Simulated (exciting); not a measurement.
# Ce L₃-edge absorption of CeO2, all-electron BSE

Aim: the Ce L₃ absorption edge of CeO2 with the electron–hole interaction treated explicitly, and what each term of the kernel does.

Calculated with exciting sodium; X-ray absorption, core-level Bethe-Salpeter equation, exchange and statically screened direct term, Tamm-Dancoff, all-electron LAPW+lo PBE.

## 1. Starting point

Symmetry: Fm-3m, No. 225, cubic system. Conventional cell: a = 5.407 Å, b = 5.407 Å, c = 5.407 Å, α = 90.00°, β = 90.00°, γ = 90.00°. Nearest to Ce lie 8 O at 2.34 Å. Nearest to O lie 4 Ce at 2.34 Å. Farther neighbours and most contacts between anions are not listed.

As a file:

```cif
data_structure
_symmetry_space_group_name_H-M 'Fm-3m'
_symmetry_Int_Tables_number 225
_cell_length_a 5.4073
_cell_length_b 5.4073
_cell_length_c 5.4073
_cell_angle_alpha 90.000
_cell_angle_beta 90.000
_cell_angle_gamma 90.000
_cell_volume 158.10
loop_
_atom_site_label
_atom_site_type_symbol
_atom_site_symmetry_multiplicity
_atom_site_Wyckoff_symbol
_atom_site_fract_x
_atom_site_fract_y
_atom_site_fract_z
_atom_site_occupancy
Ce1 Ce 4 a 0.00000 0.00000 0.00000 1
O1 O 8 c 0.25000 0.25000 0.75000 1
```

Differences between curves are given as r.m.s. difference over r.m.s. height.

## 2. Ground state

The species files are the program's own, with muffin-tin radii set in the input.

input.xml

```
<input>
  <title>CeO2</title>
  <structure speciespath="." autormt="false" epslat="1.0e-5">
    <crystal>
      <basevect>0.0000000000 5.1091580359 5.1091580359</basevect>
      <basevect>5.1091580359 0.0000000000 5.1091580359</basevect>
      <basevect>5.1091580359 5.1091580359 0.0000000000</basevect>
    </crystal>
    <species speciesfile="Ce.xml" rmt="2.464">
      <atom coord="0.0000000000 0.0000000000 0.0000000000"/>
    </species>
    <species speciesfile="O.xml" rmt="1.828">
      <atom coord="0.7500000000 0.7500000000 0.7500000000"/>
      <atom coord="0.2500000000 0.2500000000 0.2500000000"/>
    </species>
  </structure>
  <groundstate do="fromscratch" xctype="GGA_PBE" ngridk="5 5 5" rgkmax="7" gmaxvr="14" nempty="8" swidth="0.001" maxscl="100" epsengy="1e-5"/>
</input>
```

Run with:

```bash
$ OMP_NUM_THREADS=1 mpirun -n 4 exciting
```

Numbers of over 12 decimals in the logs are rounded to 6 here.

Log:

```text
EXCITING SODIUM started
********************************************************************************
* Ground-state run starting from atomic densities                              *
********************************************************************************
+ Starting initialization                                                      +
[... lattice and species ...]
 Spin treatment                             :    spin-unpolarised
 Number of Bravais lattice symmetries       :      48
[...]
+ Self-consistent loop stopped                                                 +
 STATE.OUT is written
********************************************************************************
* Groundstate module stopped                                                   *
********************************************************************************
 Total time spent (seconds)                 :        31.78
- CAUTION! Warnings have been written in file WARNING.OUT !                    -
| EXCITING SODIUM stopped                                                      =
[key lines of the parts left out:]
Total energy                               :     -9016.12263558
Fermi energy                               :         0.30321437
```

Run time: 33 s. Hardware: 4 MPI ranks of Arm Neoverse V1, shared host.

The warnings file holds hints only, no warning.

The mesh shows a gap of 2.17 eV. Core levels (Dirac, from the valence top):

| atom | level | energy (eV) |
| --- | --- | --- |
| Ce | 3s1/2 | -1380.3 |
| Ce | 3p1/2 | -1227.9 |
| Ce | 3p3/2 | -1140.1 |
| Ce | 3d3/2 | -873.8 |
| Ce | 3d5/2 | -855.0 |
| Ce | 4s1/2 | -273.8 |
| Ce | 4p1/2 | -217.1 |
| Ce | 4p3/2 | -198.2 |
| Ce | 4d3/2 | -105.2 |
| Ce | 4d5/2 | -101.9 |
| O | 1s1/2 | -503.7 |

## 3. A richer basis for the empty states

Each species file gets more local orbitals, built from u and its energy derivative at 0.15 Ha and u at 0.9 Ha.

input.xml is that of step 2.

SPECIES.xml, added lines

```
<lo l="L">  <!-- L = 0, 1, 2, and 3 from Cs on -->
  <wf matchingOrder="0" trialEnergy="0.1500" searchE="false"/>
  <wf matchingOrder="1" trialEnergy="0.1500" searchE="false"/>
  <wf matchingOrder="0" trialEnergy="0.9000" searchE="false"/>
</lo>
```

Run with:

```bash
$ OMP_NUM_THREADS=1 mpirun -n 4 exciting
```

Log:

```text
EXCITING SODIUM started
********************************************************************************
* Ground-state run starting from atomic densities                              *
********************************************************************************
+ Starting initialization                                                      +
[... lattice and species ...]
 Spin treatment                             :    spin-unpolarised
 Number of Bravais lattice symmetries       :      48
[...]
+ Self-consistent loop stopped                                                 +
 STATE.OUT is written
********************************************************************************
* Groundstate module stopped                                                   *
********************************************************************************
 Total time spent (seconds)                 :        35.45
- CAUTION! Warnings have been written in file WARNING.OUT !                    -
| EXCITING SODIUM stopped                                                      =
[key lines of the parts left out:]
Total energy                               :     -9016.12434816
Fermi energy                               :         0.30446374
```

The job ended after 38 s (4 MPI ranks).

Against the first ground state the total energy moves by -16 meV an atom and the gap by 0.01 eV.

## 4. Screening, kernels and BSE for Ce atom 1

The absorber has 8 O at 2.34 Å (cubic, site symmetry m-3m).

Edit input.xml of step 3 so:

```diff
@@ -16,3 +16,19 @@
   </structure>
-  <groundstate do="fromscratch" xctype="GGA_PBE" ngridk="5 5 5" rgkmax="7" gmaxvr="14" nempty="8" swidth="0.001" maxscl="100" epsengy="1e-5"/>
+  <groundstate do="skip" xctype="GGA_PBE" ngridk="5 5 5" rgkmax="7" gmaxvr="14" nempty="8" swidth="0.001" maxscl="100" epsengy="1e-5"/>
+  <xs xstype="BSE" ngridk="4 4 4" ngridq="4 4 4" vkloff="0.097 0.273 0.493" rgkmax="7" nempty="32" gqmax="3" lmaxapwwf="5" lmaxemat="3" broad="0.06394" tevout="true">
+    <energywindow intv="206.394 208.011" points="439"/>
+    <screening screentype="full" nempty="49"/>
+    <BSE xas="true" xasspecies="1" xasatom="1" xasedge="L3" bsetype="singlet" nstlxas="1 28"/>
+    <qpointset>
+      <qpoint>0 0 0</qpoint>
+    </qpointset>
+    <plan>
+      <doonly task="xsgeneigvec"/>
+      <doonly task="writepmatxs"/>
+      <doonly task="scrgeneigvec"/>
+      <doonly task="scrwritepmat"/>
+      <doonly task="screen"/>
+      <doonly task="scrcoulint"/>
+    </plan>
+  </xs>
 </input>
```

input.xml for the exchange start (cutoff and plan only)

```
  gqmax="2"
  <plan>
    <doonly task="exccoulint"/>
  </plan>
```

input.xml for the last start (plan only)

```
  <plan>
    <doonly task="bse"/>
  </plan>
```

Run with:

```bash
$ OMP_NUM_THREADS=1 mpirun -n 4 exciting
$ OMP_NUM_THREADS=1 mpirun -n 4 exciting
$ OMP_NUM_THREADS=4 exciting
```

Log:

```text
| EXCITING SODIUM started for task xsgeneigvec ( 301)                          =
One-shot GS runs for BSE calculations
One-shot GS runs for k+qmt/2 grids
Info(xsgeneigvec): Generating eigenvectors for Q-point      1
Info(xsgeneigvec): Generation of eigenvectors finished
| EXCITING SODIUM started for task writepmatxs ( 320)                          =
Info(writepmatxs): Momentum matrix elements finished
| EXCITING SODIUM started for task scrgeneigvec ( 401)                         =
One-shot GS runs for BSE calculations
One-shot GS runs for k+qmt/2 grids
[...]
Info(setup_bse_block): Setting up RR part of hamiltonian
Info(setup_bse_block): Singlet spin state
Info(bse): Diagonalizing RR Hamiltonian (TDA)
Info(bse): Invoking Lapack routine ZHEEVR
      7168 eigen solutions found in the interval:
         i1=       1 i2=    7168
Info(bse): Writing excition energies and oscillator strengths to text file.
Info(makespectrum_dist): Making spectrum using formula for coupling with time reversed AR basis.
Info(makespectrum_dist): Using formalism for vanishing momentum transfer.
Info(writederived): Writing quantities derived from the macroscopic dielectric function.
Info(bselauncher): Spectrum finished for iqmt=  1
Info(bselauncher): All done for BSE type singlet
```

It took 12 min on 4 MPI ranks.

Wall time by task: xsgeneigvec 6 s, writepmatxs 11 s, scrgeneigvec 3.7 s, scrwritepmat 3.1 s, screen 35 s, scrcoulint 3 min, exccoulint 4.7 min, bse 2.8 min.

The Ce L₃ spectrum of Ce atom 1 (energy from the Kohn–Sham onset, core level to the lowest empty state found on the meshes used, 5628.24 eV; the shifted mesh sets it, since it comes nearer the band minimum than the ground-state mesh; Im ε scaled to the maximum of the singlet run; cut below the end of the band set):

| E (eV) | Im ε |
| --- | --- |
| -7.5 | 0.03 |
| -7.0 | 0.03 |
| -6.5 | 0.03 |
| -6.0 | 0.03 |
| -5.5 | 0.04 |
| -5.0 | 0.04 |
| -4.5 | 0.04 |
| -4.0 | 0.05 |
| -3.5 | 0.05 |
| -3.0 | 0.06 |
| -2.5 | 0.06 |
| -2.0 | 0.07 |
| -1.5 | 0.08 |
| -1.0 | 0.09 |
| -0.5 | 0.11 |
| 0.0 | 0.12 |
| 0.5 | 0.14 |
| 1.0 | 0.16 |
| 1.5 | 0.20 |
| 2.0 | 0.24 |
| 2.5 | 0.30 |
| 3.0 | 0.38 |
| 3.5 | 0.47 |
| 4.0 | 0.57 |
| 4.5 | 0.65 |
| 5.0 | 0.72 |
| 5.5 | 0.76 |
| 6.0 | 0.79 |
| 6.5 | 0.82 |
| 7.0 | 0.86 |
| 7.5 | 0.91 |
| 8.0 | 0.96 |
| 8.5 | 1.00 |
| 9.0 | 0.98 |
| 9.5 | 0.91 |
| 10.0 | 0.79 |
| 10.5 | 0.66 |
| 11.0 | 0.55 |
| 11.5 | 0.46 |
| 12.0 | 0.40 |
| 12.5 | 0.35 |
| 13.0 | 0.32 |
| 13.5 | 0.30 |
| 14.0 | 0.28 |
| 14.5 | 0.26 |
| 15.0 | 0.26 |
| 15.5 | 0.26 |
| 16.0 | 0.26 |
| 16.5 | 0.27 |
| 17.0 | 0.28 |
| 17.5 | 0.29 |
| 18.0 | 0.31 |
| 18.5 | 0.32 |
| 19.0 | 0.33 |
| 19.5 | 0.33 |
| 20.0 | 0.33 |
| 20.5 | 0.33 |
| 21.0 | 0.33 |
| 21.5 | 0.32 |
| 22.0 | 0.32 |
| 22.5 | 0.33 |
| 23.0 | 0.33 |
| 23.5 | 0.32 |
| 24.0 | 0.30 |
| 24.5 | 0.28 |
| 25.0 | 0.26 |
| 25.5 | 0.24 |
| 26.0 | 0.22 |
| 26.5 | 0.20 |
| 27.0 | 0.19 |
| 27.5 | 0.19 |

Maxima (height): 8.7 eV (1.00) and 19.9 eV (0.33).

The Hamiltonian has 7168 rows. The lowest groups of eigenvalues and the brightest ones, on the scale above. Core spinors bring spin-forbidden partners, so dark means forbidden by spin or by symmetry, and the shifted mesh splits states that symmetry would keep together:

| energy (eV) | states within 10 meV | relative strength |
| --- | --- | --- |
| -4.155 | 8 | dark |
| -4.143 | 4 | dark |
| -4.071 | 12 | dark |
| -3.472 | 4 | dark |
| -0.388 | 8 | 0.014 |
| -0.368 | 8 | 0.0040 |
| 3.467 | 8 | 0.24 |
| 5.412 | 12 | 0.69 |
| 8.813 | 8 | 0.80 |
| 9.165 | 8 | 0.62 |
| 9.289 | 8 | 0.77 |
| 9.395 | 8 | 0.61 |
| 9.427 | 12 | 1.00 |
| 9.484 | 8 | 0.66 |

## 5. Independent particles

Edit input.xml of step 4 so:

```diff
@@ -20,3 +20,3 @@
     <screening screentype="full" nempty="49"/>
-    <BSE xas="true" xasspecies="1" xasatom="1" xasedge="L3" bsetype="singlet" nstlxas="1 28"/>
+    <BSE xas="true" xasspecies="1" xasatom="1" xasedge="L3" bsetype="IP" nstlxas="1 28"/>
     <qpointset>
@@ -25,8 +25,3 @@
     <plan>
-      <doonly task="xsgeneigvec"/>
-      <doonly task="writepmatxs"/>
-      <doonly task="scrgeneigvec"/>
-      <doonly task="scrwritepmat"/>
-      <doonly task="screen"/>
-      <doonly task="scrcoulint"/>
+      <doonly task="bse"/>
     </plan>
```

Run with:

```bash
$ OMP_NUM_THREADS=4 exciting
```

Log:

```text
| EXCITING SODIUM started for task bse ( 445)                                  =
Info(bselauncher): Init time:    0.943049
Info(bselauncher): Setting up and diagonalizing BSE Hamiltonian.
Info(bselauncher): Using momentum transfer vectors from list :   1 to  1
Info(bselauncher): Distributing qmt-points over   1 processes.
Info(bselauncher): BSE type: IP
Info(bselauncher): Momentum transfer list index: iqmt=  1
Info(bselauncher): Momentum transfer: vqmtl=   0.000   0.000   0.000
Info(bse): Inspecting occupations...
Info(setranges_modxs): Number of non-reduced k-points:       64
[...]
highest unoccupied state:  40
  Opening gap with a scissor of:      0.000/H      0.000/eV
Info(select_transitions): Number of participating transitions:    7168
Info(bse): Selecting transitions...
Info(bse):bsegap (eV):  5628.236934
Info(bse): IP requested, nothing much to do
Info(bse): Writing excition energies and oscillator strengths to text file.
Info(makespectrum_dist): Making spectrum using formula for coupling with time reversed AR basis.
Info(makespectrum_dist): Using formalism for vanishing momentum transfer.
Info(writederived): Writing quantities derived from the macroscopic dielectric function.
Info(bselauncher): Spectrum finished for iqmt=  1
Info(bselauncher): All done for BSE type IP
```

Elapsed: 3 s, on 4 threads.

Maxima (height): 8.6 eV (0.98) and 20.3 eV (0.32). Against the singlet run the r.m.s. difference is 3 %.

## 6. Exchange alone

Edit input.xml of step 5 so:

```diff
@@ -20,3 +20,3 @@
     <screening screentype="full" nempty="49"/>
-    <BSE xas="true" xasspecies="1" xasatom="1" xasedge="L3" bsetype="IP" nstlxas="1 28"/>
+    <BSE xas="true" xasspecies="1" xasatom="1" xasedge="L3" bsetype="RPA" nstlxas="1 28"/>
     <qpointset>
```

Run with:

```bash
$ OMP_NUM_THREADS=4 exciting
```

Log:

```text
| EXCITING SODIUM started for task bse ( 445)                                  =
Info(bselauncher): Init time:    0.940462
Info(bselauncher): Setting up and diagonalizing BSE Hamiltonian.
Info(bselauncher): Using momentum transfer vectors from list :   1 to  1
Info(bselauncher): Distributing qmt-points over   1 processes.
Info(bselauncher): BSE type: RPA
Info(bselauncher): Momentum transfer list index: iqmt=  1
Info(bselauncher): Momentum transfer: vqmtl=   0.000   0.000   0.000
Info(bse): Inspecting occupations...
Info(setranges_modxs): Number of non-reduced k-points:       64
[...]
Info(setup_bse_block): Setting up RR part of hamiltonian
Info(setup_bse_block): Using RPA approximation
Info(bse): Diagonalizing RR Hamiltonian (TDA)
Info(bse): Invoking Lapack routine ZHEEVR
      7168 eigen solutions found in the interval:
         i1=       1 i2=    7168
Info(bse): Writing excition energies and oscillator strengths to text file.
Info(makespectrum_dist): Making spectrum using formula for coupling with time reversed AR basis.
Info(makespectrum_dist): Using formalism for vanishing momentum transfer.
Info(writederived): Writing quantities derived from the macroscopic dielectric function.
Info(bselauncher): Spectrum finished for iqmt=  1
Info(bselauncher): All done for BSE type RPA
```

Run time: 2.9 min. Hardware: 4 threads.

Maxima (height): 8.6 eV (0.98) and 20.3 eV (0.32). The spectrum is that of the independent-particle run within 1 %.

## 7. Direct term alone

Edit input.xml of step 6 so:

```diff
@@ -20,3 +20,3 @@
     <screening screentype="full" nempty="49"/>
-    <BSE xas="true" xasspecies="1" xasatom="1" xasedge="L3" bsetype="RPA" nstlxas="1 28"/>
+    <BSE xas="true" xasspecies="1" xasatom="1" xasedge="L3" bsetype="triplet" nstlxas="1 28"/>
     <qpointset>
```

Run with:

```bash
$ OMP_NUM_THREADS=4 exciting
```

Log:

```text
| EXCITING SODIUM started for task bse ( 445)                                  =
Info(bselauncher): Init time:    0.941542
Info(bselauncher): Setting up and diagonalizing BSE Hamiltonian.
Info(bselauncher): Using momentum transfer vectors from list :   1 to  1
Info(bselauncher): Distributing qmt-points over   1 processes.
Info(bselauncher): BSE type: triplet
Info(bselauncher): Momentum transfer list index: iqmt=  1
Info(bselauncher): Momentum transfer: vqmtl=   0.000   0.000   0.000
Info(bse): Inspecting occupations...
[...]
Info(setup_bse_block): Setting up RR part of hamiltonian
Info(setup_bse_block): Triplet spin state
Info(bse): Diagonalizing RR Hamiltonian (TDA)
Info(bse): Invoking Lapack routine ZHEEVR
      7168 eigen solutions found in the interval:
         i1=       1 i2=    7168
Info(bse): Writing excition energies and oscillator strengths to text file.
Info(makespectrum_dist): Making spectrum using formula for coupling with time reversed AR basis.
Info(makespectrum_dist): Using formalism for vanishing momentum transfer.
Info(writederived): Writing quantities derived from the macroscopic dielectric function.
Info(bselauncher): Spectrum finished for iqmt=  1
Info(bselauncher): All done for BSE type triplet
```

It took 2.8 min on 4 threads.

Maxima (height): 8.7 eV (1.00) and 19.9 eV (0.33). The spectrum is that of the singlet run within 1 %.

## 8. Local-field cutoff

Changed against the first singlet run: cutoff of the screened term (bohr⁻¹) from 3 to 2.

Edit input.xml of step 7 so:

```diff
@@ -17,6 +17,6 @@
   <groundstate do="skip" xctype="GGA_PBE" ngridk="5 5 5" rgkmax="7" gmaxvr="14" nempty="8" swidth="0.001" maxscl="100" epsengy="1e-5"/>
-  <xs xstype="BSE" ngridk="4 4 4" ngridq="4 4 4" vkloff="0.097 0.273 0.493" rgkmax="7" nempty="32" gqmax="3" lmaxapwwf="5" lmaxemat="3" broad="0.06394" tevout="true">
+  <xs xstype="BSE" ngridk="4 4 4" ngridq="4 4 4" vkloff="0.097 0.273 0.493" rgkmax="7" nempty="32" gqmax="2" lmaxapwwf="5" lmaxemat="3" broad="0.06394" tevout="true">
     <energywindow intv="206.394 208.011" points="439"/>
     <screening screentype="full" nempty="49"/>
-    <BSE xas="true" xasspecies="1" xasatom="1" xasedge="L3" bsetype="triplet" nstlxas="1 28"/>
+    <BSE xas="true" xasspecies="1" xasatom="1" xasedge="L3" bsetype="singlet" nstlxas="1 28"/>
     <qpointset>
@@ -25,3 +25,6 @@
     <plan>
-      <doonly task="bse"/>
+      <doonly task="xsgeneigvec"/>
+      <doonly task="screen"/>
+      <doonly task="scrcoulint"/>
+      <doonly task="exccoulint"/>
     </plan>
```

input.xml for the last start (plan only)

```
  <plan>
    <doonly task="bse"/>
  </plan>
```

Run with:

```bash
$ OMP_NUM_THREADS=1 mpirun -n 4 exciting
$ OMP_NUM_THREADS=4 exciting
```

Log:

```text
| EXCITING SODIUM started for task xsgeneigvec ( 301)                          =
One-shot GS runs for BSE calculations
One-shot GS runs for k+qmt/2 grids
Info(xsgeneigvec): Generating eigenvectors for Q-point      1
Info(xsgeneigvec): Generation of eigenvectors finished
| EXCITING SODIUM started for task screen ( 430)                               =
Info(screenlauncher): Calculating screening for unshifted q-grid.
Info(screenlauncher): Number of q points:       8
Info(screenlauncher): lowest (partially)  unoccupied state:     13
[...]
Info(setup_bse_block): Setting up RR part of hamiltonian
Info(setup_bse_block): Singlet spin state
Info(bse): Diagonalizing RR Hamiltonian (TDA)
Info(bse): Invoking Lapack routine ZHEEVR
      7168 eigen solutions found in the interval:
         i1=       1 i2=    7168
Info(bse): Writing excition energies and oscillator strengths to text file.
Info(makespectrum_dist): Making spectrum using formula for coupling with time reversed AR basis.
Info(makespectrum_dist): Using formalism for vanishing momentum transfer.
Info(writederived): Writing quantities derived from the macroscopic dielectric function.
Info(bselauncher): Spectrum finished for iqmt=  1
Info(bselauncher): All done for BSE type singlet
```

Run time: 10 min. Hardware: 4 MPI ranks.

These settings are cheaper. Against the singlet run the r.m.s. difference is 24 %. Moving the earlier curve by -1.2 eV leaves 7 %. The highest maximum lies at 7.0 eV (1.03), against 8.7 eV (1.00). The first bright state moves from 3.47 to 3.40 eV. The kernels miss the short-range part of the Coulomb interaction, its components above their cutoff.

| E (eV) | first run | this run |
| --- | --- | --- |
| -8.0 | 0.03 | 0.03 |
| -7.0 | 0.03 | 0.03 |
| -6.0 | 0.03 | 0.04 |
| -5.0 | 0.04 | 0.05 |
| -4.0 | 0.05 | 0.06 |
| -3.0 | 0.06 | 0.07 |
| -2.0 | 0.07 | 0.09 |
| -1.0 | 0.09 | 0.13 |
| 0.0 | 0.12 | 0.17 |
| 1.0 | 0.16 | 0.25 |
| 2.0 | 0.24 | 0.38 |
| 3.0 | 0.38 | 0.60 |
| 4.0 | 0.57 | 0.79 |
| 5.0 | 0.72 | 0.87 |
| 6.0 | 0.79 | 0.98 |
| 7.0 | 0.86 | 1.03 |
| 8.0 | 0.96 | 0.96 |
| 9.0 | 0.98 | 0.76 |
| 10.0 | 0.79 | 0.54 |
| 11.0 | 0.55 | 0.39 |
| 12.0 | 0.40 | 0.31 |
| 13.0 | 0.32 | 0.26 |
| 14.0 | 0.28 | 0.24 |
| 15.0 | 0.26 | 0.23 |
| 16.0 | 0.26 | 0.24 |
| 17.0 | 0.28 | 0.26 |
| 18.0 | 0.31 | 0.28 |
| 19.0 | 0.33 | 0.30 |
| 20.0 | 0.33 | 0.30 |
| 21.0 | 0.33 | 0.29 |
| 22.0 | 0.32 | 0.28 |
| 23.0 | 0.33 | 0.28 |
| 24.0 | 0.30 | 0.26 |
| 25.0 | 0.26 | 0.22 |
| 26.0 | 0.22 | 0.19 |
| 27.0 | 0.19 | 0.17 |

(Continued in part 2 of 2.)

[Banner, clock and machine lines of the logs are left out without a mark of their own.]

[Logs are printed without paths, hosts, clocks, repeated set-up lines and the standing remarks that a program may print on its own settings, such as how far it seeks lower states.]

[Hosts, paths, dates, database ids (printed as entryN), source tags and the programs' standing remarks are cut or masked in the printed files.]
